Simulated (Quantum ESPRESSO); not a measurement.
# Bands by layer and vacuum level of bilayer H-MoS2

Aim: the bands that angle-resolved photoemission would see on bilayer H-MoS2, and the vacuum level.

What experiments report for this system:
- Band energy, shift of valence band maximum towards Fermi level from monolayer to bilayer: 0.15 eV (spatially resolved valence-band photoemission (XPEEM); APCVD-grown islands on graphite; 20 K; Difference between two island locations on HOPG, from angle-integrated spectra relative to Fermi level; measurement temperature not shown in the passage). “Inter-Layer Coupling Induced Valence Band Edge Shift in Mono- to Few-Layer MoS2”, 2017, pmc:5233980.
- Band energy, upper valence subband at Gamma (VB maximum), binding energy against Fermi level (approximate): 1.3 eV (ARPES; MBE-grown, nominal 1.4 ML, bilayer growth on graphene/Ir(111); 20 K; Mixed-thickness sample (1.4 ML total coverage); relative to the substrate-dependent Fermi level). “Narrow photoluminescence peak of epitaxial MoS2 on graphene/Ir(111)”, 2018, arxiv:1809.01886.
- Band energy, splitting of the two upper valence bands at Gamma (interlayer coupling of S pz): 720 meV (static ARPES, 80 eV photons; epitaxial bilayer on Ag(111); 70 K; Bilayer supported on metallic Ag(111), not freestanding). “Momentum-resolved linear dichroism in bilayer MoS2”, 2019, arxiv:1910.01848.

Calculated with Quantum ESPRESSO 7.5; DFT, PBE, plane waves, ultrasoft GBRV pseudopotentials, scalar-relativistic.

The database entry behind the starting cell differs from later determinations by our own check (about 0.3 % long), so it need not match the best structure at ambient conditions.

### 1. Set-up

The structure is hexagonal, space group P6_3/mmc (No. 194). Conventional cell: a = 3.169 Å, b = 3.169 Å, c = 12.324 Å, α = 90.00°, β = 90.00°, γ = 120.00°. Nearest to Mo lie 6 S at 2.41 Å. Nearest to S lie 3 Mo at 2.41 Å. Farther neighbours and most contacts between anions are not listed.

### 2. The crystal that the slab is cut from: self-consistent run

The crystal itself, as given and without relaxation, is the reference for what the surface changes.

File scf.in:

```
&control
  calculation = 'scf'
  prefix = 'pes'
  outdir = './tmp'
  pseudo_dir = './pp'
  tprnfor = .true.
  tstress = .true.
/
&system
  ibrav = 0
  nat = 6
  ntyp = 2
  ecutwfc = 40.0
  ecutrho = 200.0
  occupations = 'smearing'
  nbnd = 38
  smearing = 'fd'
  degauss = 0.00147
/
&electrons
  conv_thr = 3.6e-08
  mixing_beta = 0.5
  electron_maxstep = 120
/
ATOMIC_SPECIES
Mo 95.9500 mo_pbe_v1.uspp.F.UPF
S 32.0600 s_pbe_v1.4.uspp.F.UPF
CELL_PARAMETERS angstrom
 3.169000000 0.000000000 0.000000000
 -1.584500000 2.744434505 0.000000000
 0.000000000 0.000000000 12.324000000
ATOMIC_POSITIONS crystal
Mo 0.666666667 0.333333333 0.750000000
Mo 0.333333333 0.666666667 0.250000000
S 0.666666667 0.333333333 0.377000000
S 0.333333333 0.666666667 0.877000000
S 0.666666667 0.333333333 0.123000000
S 0.333333333 0.666666667 0.623000000
K_POINTS automatic
12 12 4 0 0 0
```

Launch:

```console
$ OMP_NUM_THREADS=1 mpirun -n 4 pw.x -nk 4 -in scf.in > scf.out
```

What it wrote:

```text
Program PWSCF v.7.5 starts

     This program is part of the open-source Quantum ESPRESSO suite
     for quantum simulation of materials; please cite
         "P. Giannozzi et al., J. Phys.:Condens. Matter 21 395502 (2009);
         "P. Giannozzi et al., J. Phys.:Condens. Matter 29 465901 (2017);
         "P. Giannozzi et al., J. Chem. Phys. 152 154105 (2020);
          URL
     in publications or presentations arising from this work. More details at

     Parallel version (MPI & OpenMP), running on       4 processor cores
     Number of MPI processes:                 4
     Threads/MPI process:                     1

     MPI processes distributed on     1 nodes
     43404 MiB available memory on the printing compute node when the environment starts

     Current dimensions of program PWSCF are:
     Max number of different atomic species (ntypx) = 10
     Max number of k-points (npk) =  40000
     Max angular momentum in pseudopotentials (lmaxx) =  4
     Message from routine setup:
     using ibrav=0 with symmetry is DISCOURAGED, use correct ibrav instead

     K-points division:     npool     =       4
     Subspace diagonalization in iterative solution of the eigenvalue problem:
     a serial algorithm will be used

     G-vector sticks info
     --------------------
     sticks:   dense  smooth     PW     G-vecs:    dense   smooth      PW
     Sum         499     397    121                34659    24645    4289

     Using Slab Decomposition

     bravais-lattice index     =            0
     lattice parameter (alat)  =       5.9885  a.u.
     unit-cell volume          =     723.3082 (a.u.)^3
     number of atoms/cell      =            6
     number of atomic types    =            2
     number of electrons       =        52.00
     number of Kohn-Sham states=           38
     kinetic-energy cutoff     =      40.0000  Ry
     charge density cutoff     =     200.0000  Ry
     scf convergence threshold =      3.6E-08
     mixing beta               =       0.5000
     number of iterations used =            8  plain     mixing
     Exchange-correlation=  SLA  PW   PBX  PBC
                           (   1   4   3   4   0   0   0)

     celldm(1)=   5.988542  celldm(2)=   0.000000  celldm(3)=   0.000000
     celldm(4)=   0.000000  celldm(5)=   0.000000  celldm(6)=   0.000000

     crystal axes: (cart. coord. in units of alat)
               a(1) = (   1.000000   0.000000   0.000000 )
               a(2) = (  -0.500000   0.866025   0.000000 )
               a(3) = (   0.000000   0.000000   3.888924 )

     reciprocal axes: (cart. coord. in units 2 pi/alat)
               b(1) = (  1.000000  0.577350 -0.000000 )
               b(2) = (  0.000000  1.154701  0.000000 )
               b(3) = (  0.000000 -0.000000  0.257141 )

     PseudoPot. # 1 for Mo read from file:
     ./pp/mo_pbe_v1.uspp.F.UPF
     Pseudo is Ultrasoft + core correction, Zval = 14.0
     Generated by new atomic code, or converted to UPF format
     Using radial grid of  889 points,  6 beta functions with:
                l(1) =   0
                l(2) =   0
                l(3) =   1
                l(4) =   1
                l(5) =   2
                l(6) =   2
     Q(r) pseudized with  6 coefficients,  rinner =    1.000   1.000   1.000
                                                       1.000   1.000

     PseudoPot. # 2 for S  read from file:
     ./pp/s_pbe_v1.4.uspp.F.UPF
     Pseudo is Ultrasoft + core correction, Zval =  6.0
     Generated by new atomic code, or converted to UPF format
     Using radial grid of  907 points,  6 beta functions with:
                l(1) =   0
                l(2) =   0
                l(3) =   1
                l(4) =   1
                l(5) =   2
                l(6) =   2
     Q(r) pseudized with  8 coefficients,  rinner =    1.300   1.300   1.300
                                                       1.300   1.300

     atomic species   valence    mass     pseudopotential
     Mo               14.00    95.95000     Mo( 1.00)
     S                 6.00    32.06000     S ( 1.00)

     24 Sym. Ops., with inversion, found (12 have fractional translation)

   Cartesian axes

     site n.     atom                  positions (alat units)
         1        Mo     tau(   1) = (   0.5000000   0.2886751   2.9166930  )
         2        Mo     tau(   2) = (  -0.0000000   0.5773503   0.9722310  )
         3        S      tau(   3) = (   0.5000000   0.2886751   1.4661243  )
         4        S      tau(   4) = (  -0.0000000   0.5773503   3.4105863  )
         5        S      tau(   5) = (   0.5000000   0.2886751   0.4783376  )
         6        S      tau(   6) = (  -0.0000000   0.5773503   2.4227996  )

     number of k points=    57  Fermi-Dirac smearing, width (Ry)=  0.0015
                       cart. coord. in units 2pi/alat
        k(    1) = (   0.0000000   0.0000000   0.0000000), wk =   0.0034722
        k(    2) = (   0.0000000   0.0000000   0.0642851), wk =   0.0069444
        k(    3) = (   0.0000000   0.0000000  -0.1285703), wk =   0.0034722
        k(    4) = (   0.0000000   0.0962250   0.0000000), wk =   0.0208333
        k(    5) = (   0.0000000   0.0962250   0.0642851), wk =   0.0416667
        k(    6) = (   0.0000000   0.0962250  -0.1285703), wk =   0.0208333
        k(    7) = (   0.0000000   0.1924501   0.0000000), wk =   0.0208333
        k(    8) = (   0.0000000   0.1924501   0.0642851), wk =   0.0416667
        k(    9) = (   0.0000000   0.1924501  -0.1285703), wk =   0.0208333
        k(   10) = (   0.0000000   0.2886751   0.0000000), wk =   0.0208333
        k(   11) = (   0.0000000   0.2886751   0.0642851), wk =   0.0416667
        k(   12) = (   0.0000000   0.2886751  -0.1285703), wk =   0.0208333
        k(   13) = (   0.0000000   0.3849002   0.0000000), wk =   0.0208333
        k(   14) = (   0.0000000   0.3849002   0.0642851), wk =   0.0416667
        k(   15) = (   0.0000000   0.3849002  -0.1285703), wk =   0.0208333
        k(   16) = (   0.0000000   0.4811252   0.0000000), wk =   0.0208333
[...]
k(   50) = (   0.2500000   0.4330127   0.0642851), wk =   0.0416667
        k(   51) = (   0.2500000   0.4330127  -0.1285703), wk =   0.0208333
        k(   52) = (   0.2500000   0.5292377   0.0000000), wk =   0.0416667
        k(   53) = (   0.2500000   0.5292377   0.0642851), wk =   0.0833333
        k(   54) = (   0.2500000   0.5292377  -0.1285703), wk =   0.0416667
        k(   55) = (   0.3333333   0.5773503   0.0000000), wk =   0.0069444
        k(   56) = (   0.3333333   0.5773503   0.0642851), wk =   0.0138889
[...]
-50.5601 -50.5601 -24.7004 -24.7004 -24.4808 -24.4808 -24.4808 -24.4808
    -3.8556  -3.8556  -2.5212  -2.5212   4.5594   4.5594   7.7197   7.7197
     7.7197   7.7197   8.4223   8.4223   8.8301   8.8301   8.8301   8.8301
    10.7160  10.7160  13.0854  13.0854  13.0854  13.0854  13.3400  13.3400
    13.3400  13.3400  16.5899  16.5899  19.3006  19.3007

          k = 0.0000 0.0962 0.0000 (  3053 PWs)   bands (ev):

   -50.5575 -50.5575 -24.6952 -24.6951 -24.5074 -24.5074 -24.4868 -24.4868
    -3.8653  -3.5971  -2.7098  -2.2805   4.2442   5.2740   7.2882   7.4764
     7.4983   7.8186   7.8375   8.4187   8.6384   8.6899   8.9341   9.8485
     9.9354  10.7779  12.9637  13.0048  13.0687  13.1180  13.1634  13.2427
    13.3063  13.3119  17.0107  17.1274  19.4818  19.5478

          k = 0.0000 0.0962 0.0643 (  3054 PWs)   bands (ev):

[...]
13.3079  13.3147  17.0309  17.1131  19.5550  19.6872

          k = 0.0000 0.0962-0.1286 (  3038 PWs)   bands (ev):

[...]
13.3131  13.3131  17.0750  17.0750  19.7399  19.7399

          k = 0.0000 0.1925 0.0000 (  3069 PWs)   bands (ev):

[...]
13.6176  13.7549  18.0098  18.2177  19.5374  19.8631

          k = 0.0000 0.1925 0.0643 (  3079 PWs)   bands (ev):

[...]
13.6445  13.7396  18.0440  18.1918  19.5324  19.8200

          k = 0.0000 0.1925-0.1286 (  3074 PWs)   bands (ev):

[...]
13.6975  13.6975  18.1222  18.1222  19.6282  19.6282

          k = 0.0000 0.2887 0.0000 (  3078 PWs)   bands (ev):

[...]
13.9911  14.2255  18.3607  18.6420  19.0499  19.4123

          k = 0.0000 0.2887 0.0643 (  3079 PWs)   bands (ev):

[...]
14.0304  14.1952  18.3145  18.5018  19.1995  19.3714

          k = 0.0000 0.2887-0.1286 (  3080 PWs)   bands (ev):

[...]
14.1172  14.1172  18.3337  18.3338  19.3711  19.3711

          k = 0.0000 0.3849 0.0000 (  3080 PWs)   bands (ev):

[...]
14.2453  14.5783  17.6022  18.3599  18.3853  18.5214

          k = 0.0000 0.3849 0.0643 (  3083 PWs)   bands (ev):

[...]
14.2972  14.5320  17.5848  17.9355  18.5700  18.6563

          k = 0.0000 0.3849-0.1286 (  3086 PWs)   bands (ev):

[...]
14.4173  14.4173  17.6566  17.6566  18.8574  18.8575

          k = 0.0000 0.4811 0.0000 (  3092 PWs)   bands (ev):

[...]
14.6245  14.7778  16.6087  17.2433  17.8831  18.3039

          k = 0.0000 0.4811 0.0643 (  3083 PWs)   bands (ev):

[...]
k = 0.0000 0.4811-0.1286 (  3072 PWs)   bands (ev):

[...]
k = 0.0000-0.5774 0.0000 (  3096 PWs)   bands (ev):

[...]
k = 0.0000-0.5774 0.0643 (  3082 PWs)   bands (ev):

[...]
k = 0.0000-0.5774-0.1286 (  3084 PWs)   bands (ev):

[...]
k = 0.0833 0.1443 0.0000 (  3068 PWs)   bands (ev):

[...]
k = 0.0833 0.1443 0.0643 (  3076 PWs)   bands (ev):

[...]
k = 0.0833 0.1443-0.1286 (  3052 PWs)   bands (ev):

[...]
k = 0.0833 0.2406 0.0000 (  3077 PWs)   bands (ev):

[...]
k = 0.0833 0.2406 0.0643 (  3081 PWs)   bands (ev):

[...]
k = 0.0833 0.2406-0.1286 (  3078 PWs)   bands (ev):

[...]
k = 0.0833 0.3368-0.1286 (  3078 PWs)   bands (ev):

[...]
k = 0.0833 0.4330-0.1286 (  3092 PWs)   bands (ev):

[...]
k = 0.0833 0.5292-0.1286 (  3108 PWs)   bands (ev):

[...]
k = 0.1667 0.2887-0.1286 (  3102 PWs)   bands (ev):

[...]
k = 0.1667 0.3849-0.1286 (  3082 PWs)   bands (ev):

[...]
k = 0.1667 0.4811-0.1286 (  3098 PWs)   bands (ev):

[...]
k = 0.1667 0.5774 0.0000 (  3100 PWs)   bands (ev):

[...]
k = 0.1667 0.5774 0.0643 (  3117 PWs)   bands (ev):

[...]
k = 0.1667 0.5774-0.1286 (  3114 PWs)   bands (ev):

[...]
k = 0.2500 0.4330 0.0000 (  3098 PWs)   bands (ev):

[...]
k = 0.2500 0.4330 0.0643 (  3117 PWs)   bands (ev):

[...]
k = 0.2500 0.4330-0.1286 (  3100 PWs)   bands (ev):

[...]
k = 0.2500 0.5292 0.0000 (  3122 PWs)   bands (ev):

[...]
k = 0.2500 0.5292 0.0643 (  3120 PWs)   bands (ev):

[...]
14.8781  15.2395  17.1917  17.6330  18.2822  19.0957

          k = 0.2500 0.5292-0.1286 (  3118 PWs)   bands (ev):

[...]
15.0423  15.0423  17.5179  17.5179  18.6597  18.6597

          k = 0.3333 0.5774 0.0000 (  3132 PWs)   bands (ev):

[...]
15.2011  15.2011  16.7605  18.0262  18.0262  18.5517

          k = 0.3333 0.5774 0.0643 (  3132 PWs)   bands (ev):

   -50.5157 -50.5157 -24.7720 -24.7720 -24.7278 -24.7278 -24.6122 -24.6122
    -1.6512  -1.6512  -1.5976  -1.5976   4.8033   4.9186   5.6264   5.6264
     6.1156   6.3016   6.6475   6.6475   7.3828   7.3828   8.2097   8.2097
    10.2352  10.3484  12.0332  12.0332  12.9565  13.6663  13.8356  13.8356
    15.1734  15.1734  17.0214  18.1353  18.1353  18.2520

          k = 0.3333 0.5774-0.1286 (  3114 PWs)   bands (ev):

   -50.5157 -50.5157 -24.7720 -24.7720 -24.7278 -24.7278 -24.6122 -24.6122
    -1.6511  -1.6511  -1.5976  -1.5976   4.8574   4.8574   5.6441   5.6441
     6.2119   6.2119   6.5539   6.5539   7.5546   7.5546   8.1082   8.1082
    10.2873  10.2873  12.0338  12.0338  13.2866  13.2866  13.8563  13.8563
    15.1455  15.1455  17.6206  17.6206  18.2672  18.2672

     the Fermi energy is    11.4200 ev

!    total energy              =    -375.45711620 Ry
     estimated scf accuracy    <       0.00000003 Ry
     smearing contrib. (-TS)   =      -0.00000000 Ry
     internal energy E=F+TS    =    -375.45711620 Ry

     The total energy is F=E-TS. E is the sum of the following terms:
     one-electron contribution =    -171.00609216 Ry
     hartree contribution      =     107.86173092 Ry
     xc contribution           =     -72.61776720 Ry
     ewald contribution        =    -239.69498776 Ry

     convergence has been achieved in   8 iterations

     Forces acting on atoms (cartesian axes, Ry/au):

     atom    1 type  1   force =    -0.00000000   -0.00000000    0.00000000
     atom    2 type  1   force =     0.00000000    0.00000000   -0.00000000
     atom    3 type  2   force =    -0.00000000   -0.00000000   -0.00324135
     atom    4 type  2   force =     0.00000000    0.00000000   -0.00324135
     atom    5 type  2   force =     0.00000000    0.00000000    0.00324135
     atom    6 type  2   force =     0.00000000    0.00000000    0.00324135

     Total force =     0.006483     Total SCF correction =     0.000001

     Computing stress (Cartesian axis) and pressure

          total   stress  (Ry/bohr**3)                   (kbar)     P=       16.95
   0.00010647   0.00000000   0.00000000           15.66        0.00        0.00
   0.00000000   0.00010647  -0.00000000            0.00       15.66       -0.00
   0.00000000  -0.00000000   0.00013272            0.00       -0.00       19.52

     XML data file, charge density, pseudopotentials, collected wavefunctions

     Called by init_run:

     Called by electrons:

     Called by c_bands:

     Called by *egterg:

     Called by h_psi:
                                        0.00s GPU  (     687 calls)

     General routines

     Parallel routines

=------------------------------------------------------------------------------=
   JOB DONE.
=------------------------------------------------------------------------------=
```

Elapsed: 13 s, on 4 MPI ranks of AMD EPYC 9R45, shared host.

Numbers from this step:

```
free energy       : -5108.3543 eV
Fermi energy      : 11.42 eV
pressure          : 1.695 GPa
gap on the k-mesh : 0.8877 eV
```

At this level the gap is 0.89 eV on the k-mesh of the self-consistent run, which can miss the band edges.

(Part 1 of 10 ends here.)

[Logs are printed without paths, hosts, clocks, repeated set-up lines and the standing remarks that a program may print on its own settings, such as how far it seeks lower states.]

[Hosts, paths, dates, database ids (printed as entryN), source tags and the programs' standing remarks are cut or masked in the printed files.]

[Maps of the electrostatic potential energy from the unnamed code leave out the sawtooth potential of an applied field or a dipole correction, so their vacuum need not be flat; work functions include it.]
